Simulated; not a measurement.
# Li2Si with Na on a Li site: spectral function in the small cell's zone, part 2 of 2

How much of the parent's band structure survives the defect in Li2Si with Na on a Li site?

DFT, PBEsol, plane-wave PAW, default files, scalar-relativistic.

So far: The host crystal; Relaxing the atoms.

**4. Effective bands**

The supercell folds the bands of 4 small cells together. Projecting each state on the small cell's wave vectors undoes that and gives the initial-state part of what angle-resolved photoemission maps, without matrix elements.

input.yaml reads:

```yaml
crystal:
  lattice:
    - [0.0, -5.0136392861, -6.1324290037]
    - [-4.3419389872, -2.5068196431, 6.1324290037]
    - [-4.3419389872, 2.5068196431, -6.1324290037]
  atoms:
    - { symbol: Si, position: [0.559708882, 0.9365981525, 0.5634018475] }
    - { symbol: Si, position: [0.5556347705, 0.4443652295, 0.0556347705] }
    - { symbol: Si, position: [0.0634018475, 0.440291118, 0.5634018475] }
    - { symbol: Si, position: [0.0634018475, 0.9365981525, 0.059708882] }
    - { symbol: Si, position: [0.4221399722, 0.0527998405, 0.4472001595] }
    - { symbol: Si, position: [0.4333798081, 0.5666201919, 0.9333798081] }
    - { symbol: Si, position: [0.9472001595, 0.5778600278, 0.4472001595] }
    - { symbol: Si, position: [0.9472001595, 0.0527998405, 0.9221399722] }
    - { symbol: Li, position: [0.2888252636, 0.2048442936, 0.2951557064] }
    - { symbol: Li, position: [0.2955972462, 0.7044027538, 0.7955972462] }
    - { symbol: Li, position: [0.7951557064, 0.7111747364, 0.2951557064] }
    - { symbol: Li, position: [0.7951557064, 0.2048442936, 0.7888252636] }
    - { symbol: Li, position: [0.7055672834, 0.7957566862, 0.7042433138] }
    - { symbol: Na, position: [0.7056416102, 0.2943583898, 0.2056416102] }
    - { symbol: Li, position: [0.2042433138, 0.2944327166, 0.7042433138] }
    - { symbol: Li, position: [0.2042433138, 0.7957566862, 0.2055672834] }
    - { symbol: Li, position: [0.8554205157, 0.6450892257, 0.8549107743] }
    - { symbol: Li, position: [0.8648958438, 0.1351041562, 0.3648958438] }
    - { symbol: Li, position: [0.3549107743, 0.1445794843, 0.8549107743] }
    - { symbol: Li, position: [0.3549107743, 0.6450892257, 0.3554205157] }
    - { symbol: Li, position: [0.1434020647, 0.3568139263, 0.1431860737] }
    - { symbol: Li, position: [0.1535909893, 0.8464090107, 0.6535909893] }
    - { symbol: Li, position: [0.6431860737, 0.8565979353, 0.1431860737] }
    - { symbol: Li, position: [0.6431860737, 0.3568139263, 0.6434020647] }
kpoints:
  mp_grid: { grid: [4, 4, 4] }
scf:
  occupations: { method: fermi_dirac, width: 0.05 }
  n_extra_bands: 25
hamiltonian:
  xc: pbesol
  pseudopotentials: { kind: paw }
output:
  forces: true
  stress: true
  dos:
    projected:
      site_lists:
        Si: [0, 1, 2, 3, 4, 5, 6, 7]
        Li: [8, 9, 10, 11, 12, 14, 15, 16, 17, 18, 19, 20, 21, 22, 23]
        Na: [13]
    de: 0.05
    e_range: [-30, 12]
    method: { smearing: { sigma: 0.1, scheme: gaussian } }
  eigenstates:
    kpoints:
      - [0.0, 0.0, 0.0]
      - [-0.08333333, 0.08333333, -0.08333333]
      - [-0.16666667, 0.16666667, -0.16666667]
      - [-0.25, 0.25, -0.25]
      - [-0.33333333, 0.33333333, -0.33333333]
      - [-0.41666667, 0.41666667, -0.41666667]
      # [... 34 more points ...]
      - [-0.152742, -0.152742, 0.0]
      - [-0.076371, -0.076371, 0.0]
    e_range: [-9.0, 4.0]
    unfold: { supercell_matrix: [[-1, -1, 1], [-1, 1, 1], [-1, 1, -1]] }
```

On the command line:

```console
dft run input.yaml --threads 2 --pin off --max-ram 6144MiB --backend cpu --events-out ev --progress --plain --runs-dir out
```

Numbers of over 12 decimals in the logs are rounded to 6 here.

The program printed:

```text
[...]
Crystal: 24 atoms, lattice volume = 400.489 Å³
Basis set: ecut = 420 eV, 7887 PW (Γ), exchange–correlation on 108×108×108 points (8 copies of the dense FFT grid, shifted against one another)
Bands: 68, of which v1, the nominal top of the filled ones, is band 43 counted from 1 (42 counted from 0)
Symmetry: 6 space group operations
[...]
k-points: 13 of 64 (time reversal used)
[...]
SCF iter   1: F=—  HF=-9497.513295 eV  |F-HF|=—  |Δ(HF+E_count)|=         —  Δρ=2.14e-3  dr2=2.46e-2  ethr=1.77e-3  ⟨swp⟩=8.0  Hψ=4506  notcnv=0  defer=95
[...]
SCF iter   8: F=-9497.499644 eV  HF=-9497.499644 eV  |F-HF|=8.31e-9  |Δ(HF+E_count)|=   6.03e-8  Δρ=1.17e-6  dr2=1.87e-8  ethr=1.16e-10  ⟨swp⟩=14.2  Hψ=5055  notcnv=0
SCF 1 converged in 8 iterations: F = -9497.499644 eV  dr2 = 1.87e-8
[...]
NSCF: frozen V_eff on 42 k-points
SCF converged after 8 iterations
Free energy (F): -9497.499644 eV
[...]
Internal energy: -9497.456399 eV  (E = F + TS)
E sigma→0 (E₀):  -9497.478021 eV
Entropy (-TS):   -0.043245 eV (-1.802 meV/atom)
Fermi energy:    3.788749 eV
[...]
--- Forces (eV/Å), atoms counted from 1 ---
  atom   1  Si     0.00000000    -0.00156299    -0.00216533
  atom   2  Si     0.00000000    -0.00000000     0.00184769
  atom   3  Si     0.00135359     0.00078149    -0.00216533
  atom   4  Si    -0.00135359     0.00078149    -0.00216533
  atom   5  Si     0.00000000    -0.00458902     0.00349150
  atom   6  Si     0.00000000    -0.00000000     0.00261015
  atom   7  Si     0.00397420     0.00229451     0.00349150
  atom   8  Si    -0.00397420     0.00229451     0.00349150
  atom   9  Li     0.00000000    -0.00014200     0.00233749
  atom  10  Li     0.00000000     0.00000000    -0.00171370
  atom  11  Li     0.00012298     0.00007100     0.00233749
  atom  12  Li    -0.00012298     0.00007100     0.00233749
  atom  13  Li     0.00000000    -0.00092785     0.00063396
  atom  14  Na     0.00000000     0.00000000    -0.00661123
  atom  15  Li     0.00080354     0.00046393     0.00063396
  atom  16  Li    -0.00080354     0.00046393     0.00063396
  atom  17  Li     0.00000000     0.00319304    -0.00113150
  atom  18  Li    -0.00000000     0.00000000    -0.00092964
  atom  19  Li    -0.00276525    -0.00159652    -0.00113150
  atom  20  Li     0.00276525    -0.00159652    -0.00113150
  atom  21  Li     0.00000000    -0.00273883    -0.00120219
  atom  22  Li     0.00000000     0.00000000    -0.00107418
  atom  23  Li     0.00237190     0.00136942    -0.00120219
  atom  24  Li    -0.00237190     0.00136942    -0.00120219
  max |Σ_I F_I| component: 2.09e-5 eV/Å
--- Stress (GPa, compression-positive) ---
       -0.027206       0.000000      -0.000000
        0.000000      -0.027206      -0.000000
       -0.000000      -0.000000       1.419304
  P = ⅓ Tr σ = 0.4550 GPa (4.550 kbar)
--- Band table (eV; the first three rows and the last of 13) ---
  k-point 0: bands = [... 39 lower, 2.7370, 3.0582, 3.0582, 5.1078, 5.1078, 5.1276, 5.3443, 5.3443, ... 21 higher]
  k-point 1: bands = [... 39 lower, 2.5480, 2.6971, 2.7434, 4.4650, 4.5199, 4.6038, 5.1183, 5.2927, ... 21 higher]
  k-point 2: bands = [... 39 lower, 2.4309, 2.4484, 3.2155, 3.3285, 3.9811, 4.0321, 5.1353, 5.2118, ... 21 higher]
  k-point 12: bands = [... 39 lower, 2.5509, 2.9105, 2.9105, 3.9953, 4.1087, 4.1087, 4.6641, 5.2253, ... 21 higher]
```

Wall time 87 s (2 threads of Arm Neoverse V2, shared host); peak memory 1.1 GiB.

This step gave:

```
pressure                                       : 0.4550 GPa
zero of energy                                 : Fermi level
share of occupied states in no projected shell : 0.0272 of the occupied states in the window
DOS at the Fermi level                         : 5.305 states/eV/cell
```

A(k,E), total over k along the path and E. Zero: Fermi level.

Ten even steps from '_' (0.0 eV⁻¹) to '@' (3.8 eV⁻¹), each cell a mean:
```
--::______::::++##----::....----::..++::::----##**::____--::
++****%%@@##++::__......__::..____::::******++....++**++::__
##%%@@@@##::______--------..--==++==--++++::__________::==++
**##%%====++--::--________::----::____--==________________--
::....::..==++++..__________....__..========..__________..--
______..::..::..--____________..----::____::--__________::__
____________..::__--..______--::__....______::::______::____
**++::::..____::..__::--::--____..::__::==____==--..--..____
::--++**##**::__::::__..++==----::..======++....--**::::----
______----++##++==++**++....::------::____::==..__..::::____
____::..____--::--__..::--++**++::--..______--**++------==**
__::..________--::--....--::____::..__________..----..::--..
--..____________::==**##==..____------------------++##++--::
________________________..------________________________....
____________________________________________________________
____________________..::--::::..________________::--::..____
________________::--::......::::----::....::----......::----
----::____..::--..__________________..::::..________________
____..----::..______________________________________________
____________________________________________________________
____________________________________________________________
__________________..::::....______________________..::::....
```
Columns: k along the path (Å⁻¹) from 0 to 4.26 (not evenly spaced); rows upwards: E (eV) from -8.7 to 3.7.

Peaks of A(k,E) at the labelled points: for each region the eleven nearest the zero at most, each over 6 % of that point's highest, less those above the energy where the solved bands run out; weight and spread sum the levels within three half widths or 0.3 eV, so near peaks share levels. Peaks of the spectral function, the first 40 of 66 rows:

```tsv
point	weight on	E (eV)	A (1/eV)	weight near the peak	rms spread of levels (eV)
Γ	total	-5.98	3.856	0.972	0
Γ	total	-3.4	3.635	0.998	0.072
Γ	total	-0.74	7.662	1.944	0
Γ	total	1.56	7.35	1.957	0.062
Γ	total	2.42	3.95	2.938	0.124
Γ	total	2.64	8.192	2.938	0.124
Γ	total	3.62	3.942	1.044	0.052
T	total	-6.66	3.905	0.983	0
T	total	-1.62	3.563	0.868	0.006
T	total	-1.24	1.091	0.144	0.008
T	total	-0.88	7.852	1.952	0
T	total	0.88	3.699	0.911	0
T	total	2.1	7.913	1.958	0.031
T	total	2.68	11.72	2.943	0.005
H_2	total	-5.38	3.858	0.975	0
H_2	total	-3.36	4.652	1.961	0.085
H_2	total	-3.2	4.681	1.982	0.09
H_2	total	-1.88	3.653	1.17	0.1
H_2	total	-1.52	3.628	0.996	0.056
H_2	total	-0.3	3.631	0.978	0.054
H_2	total	2.54	3.648	0.965	0.043
H_2	total	3	0.697	0.199	0.146
H_2	total	3.46	3.328	0.855	0.024
H_0	total	-5.38	3.858	0.975	0
H_0	total	-3.36	4.652	1.961	0.085
H_0	total	-3.2	4.681	1.982	0.09
H_0	total	-1.88	3.653	1.17	0.1
H_0	total	-1.52	3.628	0.996	0.056
H_0	total	-0.3	3.631	0.978	0.054
H_0	total	2.54	3.648	0.965	0.043
H_0	total	3	0.697	0.199	0.146
H_0	total	3.46	3.328	0.855	0.024
L	total	-5.36	3.919	0.994	0.006
L	total	-3.84	3.882	0.994	0.014
L	total	-2.36	3.388	0.993	0.045
L	total	-1.92	4.115	1.041	0.061
L	total	-1.28	3.656	0.952	0.02
L	total	0.32	3.077	0.983	0.054
L	total	0.88	0.282	0.03	0
L	total	1.52	3.25	0.965	0.041
```

The DOS has structure finer than the step of the table below, so its rows give means over 1 eV, whole bins alone (the curve runs from -25.7 to 4.88 eV). Peaks (eV: height): total -23.9: 30.6, -8.8: 20.0, -2.1: 19.2, 4.6: 16.3; Si 3p -3.5: 7.86, -2.1: 15.8, -1.5: 10.2, 0.8: 5.92; Si 3s -8.8: 15.2, -5.4: 8.02; Li 2s 2.5: 4.42, 3.0: 5.74, 3.5: 3.15, 4.6: 4.31; Li 2p* 3.1: 6.84, 4.5: 9.77.

* holds the states left over by the projection beside any projected weight of its own, shared among the starred shells. DOS against E, zero at the Fermi level; means over each step; 7 of 8 lines; values in states/eV/cell:

```tsv
E (eV)	total	Si 3p	Si 3s	Li 2s	Li 2p*	Na 3s	Na 3p*
-25	0	0	0	0	0	0	0
-24	6.00	0.0118	0.00196	0.00623	0	7.1e-6	0
-23	0	0	0	0	0	0	0
-22	0	0	0	0	0	0	0
-21	0	0	0	0	0	0	0
-20	0	0	0	0	0	0	0
-19	0	0	0	0	0	0	0
-18	0	0	0	0	0	0	0
-17	0	0	0	0	0	0	0
-16	0	0	0	0	0	0	0
-15	0	0	0	0	0	0	0
-14	0	0	0	0	0	0	0
-13	0	0	0	0	0	0	0
-12	0	0	0	0	0	0	0
-11	0	0	0	0	0	0	0
-10	0.0156	0.00135	0.00767	0.00631	2.4e-5	2.3e-4	3.5e-6
-9	7.98	0.884	5.45	1.57	0.0252	0.0567	0.00317
-8	0.00210	2.6e-4	0.00172	1.0e-4	0	6.3e-6	9.3e-7
-7	0.183	0.0261	0.0847	0.0638	0.00101	0.00714	1.0e-4
-6	5.14	0.994	3.14	0.859	0.0474	0.0955	0.00513
-5	2.68	0.581	1.90	0.138	0.0359	0.0185	0.00359
-4	2.52	1.77	0.0295	0.668	0.0268	0.0246	0.00269
-3	6.95	5.27	0.167	1.33	0.113	0.0637	0.00952
-2	12.8	10.6	0.543	1.06	0.453	0.0888	0.0346
-1	7.85	6.51	0.234	0.535	0.473	0.0660	0.0336
0	4.41	3.54	0.0740	0.203	0.515	0.0353	0.0354
1	5.10	3.96	0.190	0.192	0.686	0.0259	0.0467
2	7.23	2.06	0.897	2.13	1.89	0.125	0.127
3	11.1	1.42	0.931	3.61	4.66	0.186	0.311
4	10.6	1.50	0.457	2.19	5.91	0.189	0.394
```

Sums over each group's atoms; a table of it gives point samples, which can step over narrow peaks. DOS of the group against E, zero at the Fermi level; values in states/eV:

```tsv
E (eV)	Si: Si 3p	Si: Si 3s	Li: Li 2s	Na: Na 3s	Na: Na 2p
-25	0	0	0	0	0
-24	0.0243	0.00405	0.0128	1.5e-5	5.55
-23	0	0	0	0	0
-22	0	0	0	0	0
-21	0	0	0	0	0
-20	0	0	0	0	0
-19	0	0	0	0	0
-18	0	0	0	0	0
-17	0	0	0	0	0
-16	0	0	0	0	0
-15	0	0	0	0	0
-14	0	0	0	0	0
-13	0	0	0	0	0
-12	0	0	0	0	0
-11	0	0	0	0	0
-10	0	0	0	0	0
-9	1.43	8.71	2.63	0.0944	0
-8	0	0	0	0	0
-7	3.5e-4	0.00117	0.00105	1.2e-4	0
-6	0.907	2.84	0.993	0.106	0
-5	0.0221	0.0742	0.00215	2.7e-4	0
-4	0.356	0.00412	0.151	0.00517	0
-3	4.84	0.153	1.17	0.0475	0
-2	13.0	0.733	1.16	0.106	0
-1	6.77	0.191	0.485	0.0737	0
0	4.13	0.0935	0.254	0.0538	0
1	3.62	0.153	0.166	0.0303	0
2	1.82	0.787	1.90	0.109	0
3	1.43	1.09	4.47	0.193	0
4	2.04	0.506	1.95	0.250	0
```

This run's widths, added to any smearing of the DOS itself: Gaussian 0.1 eV, Lorentzian 0.05 eV plus 0.05 an eV of depth. Table of intensity by binding energy, zero at the Fermi level; values in % of the maximum within 13 eV:

```tsv
binding energy (eV)	21.2 eV	40.8 eV	1253.6 eV	1486.7 eV	8047.8 eV
-1	0.762	0.801	0.480	0.442	0.282
0	13.8	14.1	6.29	5.46	1.84
1	46.6	47.9	21.4	18.6	6.54
2	89.1	91.4	43.8	38.9	17.2
3	53.8	43.9	17.3	15.2	5.91
4	14.5	11.5	5.50	5.06	3.12
5	12.4	17.5	20.3	20.2	19.7
6	39.6	45.7	49.8	49.6	48.7
7	5.49	6.10	6.44	6.40	6.24
8	7.51	9.30	10.7	10.7	10.6
9	69.2	80.5	91.6	91.6	91.5
10	6.60	7.22	7.80	7.78	7.69
11	1.74	2.07	2.21	2.19	2.11
12	-	1.09	1.12	1.10	1.01
13	-	0.747	0.729	0.701	0.602
14	-	0.604	0.555	0.523	0.408
15	-	0.552	0.478	0.439	0.300
16	-	0.560	0.456	0.408	0.236
17	-	0.623	0.481	0.419	0.196
18	-	0.757	0.559	0.475	0.175
19	-	1.01	0.720	0.599	0.168
20	-	1.49	1.04	0.853	0.183
21	-	2.56	1.76	1.42	0.239
22	-	5.52	3.75	3.02	0.419
23	-	18.3	12.4	9.91	1.23
24	-	54.1	36.6	29.3	3.54
25	-	14.1	9.56	7.67	0.954
```

Maxima picked by a test of local sharpness, so broad peaks and shoulders can be missing; peaks within 0.45 eV of a curve's cut are left out. Valence peaks, by row:

```tsv
photon energy (eV)	binding energy (eV)	height (% of the maximum within 13 eV)	main shell	its share (%)
21.2	8.95	70.91	Si 3s	47.01
21.2	5.55	55.17	Si 3s	55.7
21.2	3.5	72.2	Li 2s	60.42
21.2	2.1	100	Si 3p	61.17
21.2	1.45	65.42	Si 3p	66.81
21.2	0.2	23.54	Si 3p	67.79
40.8	23.9	55.42	Na 2p	99.76
40.8	8.9	85.91	Si 3s	79.33
40.8	5.5	78.2	Si 3s	79.65
40.8	3.5	53.49	Si 3p	63.22
40.8	2.1	100	Si 3p	77.83
40.8	1.45	67.63	Si 3p	82.22
40.8	0.2	23.83	Si 3p	85.21
1254	23.9	37.46	Na 2p	99.76
1254	8.9	100	Si 3s	96.93
1254	5.5	93.25	Si 3s	94.99
1254	3.45	19.24	Si 3p	74.82
1254	2.1	47.06	Si 3p	70.19
1254	1.45	31.05	Si 3p	76
1254	0.15	10.31	Si 3p	83.52
1487	23.9	30.01	Na 2p	99.71
1487	8.9	100	Si 3s	97.39
1487	5.5	92.95	Si 3s	95.75
1487	3.45	16.82	Si 3p	71.74
1487	2.1	41.68	Si 3p	66.4
1487	1.45	27.21	Si 3p	72.68
1487	0.15	8.904	Si 3p	81.06
8048	8.9	100	Si 3s	99.41
8048	5.5	91.65	Si 3s	99.12
8048	3.3	6.316	Si 3s	65.24
8048	2.1	18.21	Si 3s	73.56
8048	1.45	10.46	Si 3s	67.8
```

The intensity has structure finer than the step of the table below, so its rows give means over 2 eV, whole bins alone (the curve runs from -25.7 to 1.38 eV). Peaks (eV: height): Si K-beta -2.0: 99.8; Si K-beta, E along x -1.4: 95.9; Si K-beta, E along y -1.4: 95.9; Si K-beta, E along z -5.5: 31.2, -2.1: 112; Si L2,3 -8.9: 99.6, -5.5: 91.6.

Shapes are the site's partial DOS without matrix elements, which overweights lines from ligand s bands. Table of intensity by emission energy less the core level's binding energy, zero at the Fermi level; means over each step; values in % of the unpolarised maximum:

```tsv
emission energy less the core level's binding energy (eV)	Si K-beta	Si K-beta, E along x	Si K-beta, E along y	Si K-beta, E along z	Si L2,3
-24	0.108	0.0963	0.0963	0.132	0.0692
-22	0.0977	0.0879	0.0879	0.117	0.0755
-20	0.113	0.100	0.100	0.137	0.100
-18	0.145	0.126	0.126	0.182	0.145
-16	0.198	0.165	0.165	0.263	0.232
-14	0.294	0.227	0.227	0.427	0.439
-12	0.530	0.333	0.333	0.923	1.21
-10	2.61	0.565	0.565	6.70	24.3
-8	3.82	1.08	1.08	9.30	32.9
-6	9.12	3.38	3.38	20.6	48.9
-4	29.0	33.5	33.5	19.9	6.73
-2	84.1	86.9	86.9	78.4	8.80
0	27.2	35.1	35.1	10.7	1.67
```

Broadened DOS, unweighted empty DOS against E, zero at the Fermi level; read off at these points:

```tsv
E (eV)	broadened DOS, unweighted empty DOS (states/eV/cell)
-0.93	4.9e-5
-0.72	0.00224
-0.53	0.0446
-0.42	0.147
-0.23	0.887
-0.03	2.56
0.17	4.04
0.38	4.45
0.47	4.52
0.68	4.79
0.88	5.01
1.07	5.16
1.27	5.37
1.38	5.43
1.57	5.47
1.77	5.74
1.98	6.75
2.08	7.55
2.27	9.06
2.48	9.93
2.67	10.6
2.88	11.6
2.98	11.8
3.17	11.3
3.38	9.91
3.58	8.48
3.77	8.29
3.88	9.07
4.08	11.5
4.28	13.5
```

The spectra weight each projected shell by its atomic cross section (Dirac–Hartree–Slater) and angular factor, for linear light with the analyser at 30° from the polarisation. Broadening, on top of any smearing of the DOS itself: a Gaussian of 0.1 eV and a Lorentzian of 0.05 eV plus 0.05 times the binding energy (full widths), Fermi edge at 20 K. Curves are cut 10 eV under the photon energy, above any shell that the free atom's threshold puts out of reach, or at the lower edge of the window: 11.2 eV at 21.2 eV, 25.8 eV at 40.8 eV, 25.8 eV at 1253.6 eV, 25.8 eV at 1486.7 eV and 25.8 eV at 8047.8 eV. A star in tables and legends marks shells that hold the states left over by the projection (2.7 % of the filled ones), a stand-in for orbitals that the files don't project on. Dipole terms alone, which is rough above 3 keV; no background, satellites or final-state effects.

Share of each shell in the spectrum's area (%), by photon energy:

```tsv
shell	21.2 eV	40.8 eV	1253.6 eV	1486.7 eV	8047.8 eV
Li 2s	40.8	11.8	0.8	0.7	0.3
Na 2p	0.0	21.9	20.1	17.3	2.9
Si 3s	20.3	30.4	58.5	63.2	92.2
Si 3p	37.0	35.4	20.3	18.4	4.1
```

States with weight above 0.08 nearest the zero at Γ of the zone, within the window kept, -9.0 to 3.8 eV (levels that the program groups as degenerate share a row):

```tsv
E (eV)	weight, total
-5.97	0.97
-3.64	0.09
-3.40	0.90
-0.73	1.94
1.32	0.14
1.56	1.81
2.35	0.50
2.43	0.48
2.65	1.96
3.61	0.97
```

States with weight above 0.08 nearest the zero at T of the zone, within the window kept, -9.0 to 3.8 eV (levels that the program groups as degenerate share a row):

```tsv
E (eV)	weight, total
-6.66	0.98
-1.63	0.87
-1.24	0.14
-0.88	1.95
0.88	0.91
2.10	1.93
2.68	0.98
2.69	1.96
```

States with weight above 0.08 nearest the zero at H2 of the zone, within the window kept, -9.0 to 3.8 eV (levels that the program groups as degenerate share a row):

```tsv
E (eV)	weight, total
-3.36	0.98
-3.19	0.98
-1.90	0.67
-1.83	0.29
-1.61	0.18
-1.51	0.79
-0.29	0.90
2.54	0.90
3.45	0.75
3.49	0.10
```

States with weight above 0.08 nearest the zero at H0 of the zone, within the window kept, -9.0 to 3.8 eV (levels that the program groups as degenerate share a row):

```tsv
E (eV)	weight, total
-3.36	0.98
-3.19	0.98
-1.90	0.67
-1.83	0.29
-1.61	0.18
-1.51	0.79
-0.29	0.90
2.54	0.90
3.45	0.75
3.49	0.10
```

The largest force component on a free atom is 0.007 eV/Å, so the atoms are at rest for these settings too. At the Fermi level the DOS is 5.30 states/eV a cell, and on the broadened curves Si 3p holds 80 % of the total there.

**5. Outcome**

```json
{"least gap of the main run, on its meshes and path": "under 0.05 eV or none", "weight of the stored levels near the edges (6 eV each way at most) held by levels of under half a state": "14 %, in 12.1 levels a point", "strongest listed peak within 13 eV of the zero, at 1486.7 eV": "8.9 eV binding, mostly Si 3s", "strongest listed peak within 13 eV of the zero, at 21.2 eV": "2.1 eV binding, mostly Si 3p"}
```

What this shows: In Li2Si with Na on a Li site, 69 % of the unfolded weight of the stored levels near the edges (6 eV each way at most) lies in levels of weight 0.8 or more, which follow one band of the small cell, and 14 % in levels under 0.5; close or degenerate levels can share a band's weight without a visible splitting, and the cell has no clear gap on its mesh. At 21.2 eV the valence spectrum has its highest listed peaks within 10.8 eV at 1.4 eV (Si 3p), 2.1 eV (Si 3p), 3.5 eV (Li 2s), 5.5 eV (Si 3s) and 8.9 eV (mixed, Si 3s leading). At 1486.7 eV the valence spectrum has its highest listed peaks within 13 eV at 1.4 eV (Si 3p), 2.1 eV (Si 3p), 5.5 eV (Si 3s) and 8.9 eV (Si 3s). The shell named is the one with most of the intensity, cross sections included, not always the one with most states there. In the main run, from 1486.7 eV towards hard X-rays the Si 3s share grows by 29 points, as its cross section falls more slowly with photon energy than those of the shells it gains on. The structure comes from a computed Materials Project entry, not from a measurement. Point labels of the unfolded spectra are those of the small cell's ideal zone; band tables of other cells use their own zones, and a strained cell shifts the points a little. One cell of 24 atoms and one direction of each star were sampled; over many such cells the split levels would merge into broadened bands.

[Logs are printed without paths, hosts, clocks, repeated set-up lines and the standing remarks that a program may print on its own settings, such as how far it seeks lower states.]

[Hosts, paths, dates, database ids (printed as entryN), source tags and the programs' standing remarks are cut or masked in the printed files.]

[Maps of the electrostatic potential energy from the program leave out the sawtooth potential of an applied field or a dipole correction, so their vacuum need not be flat; work functions include it.]
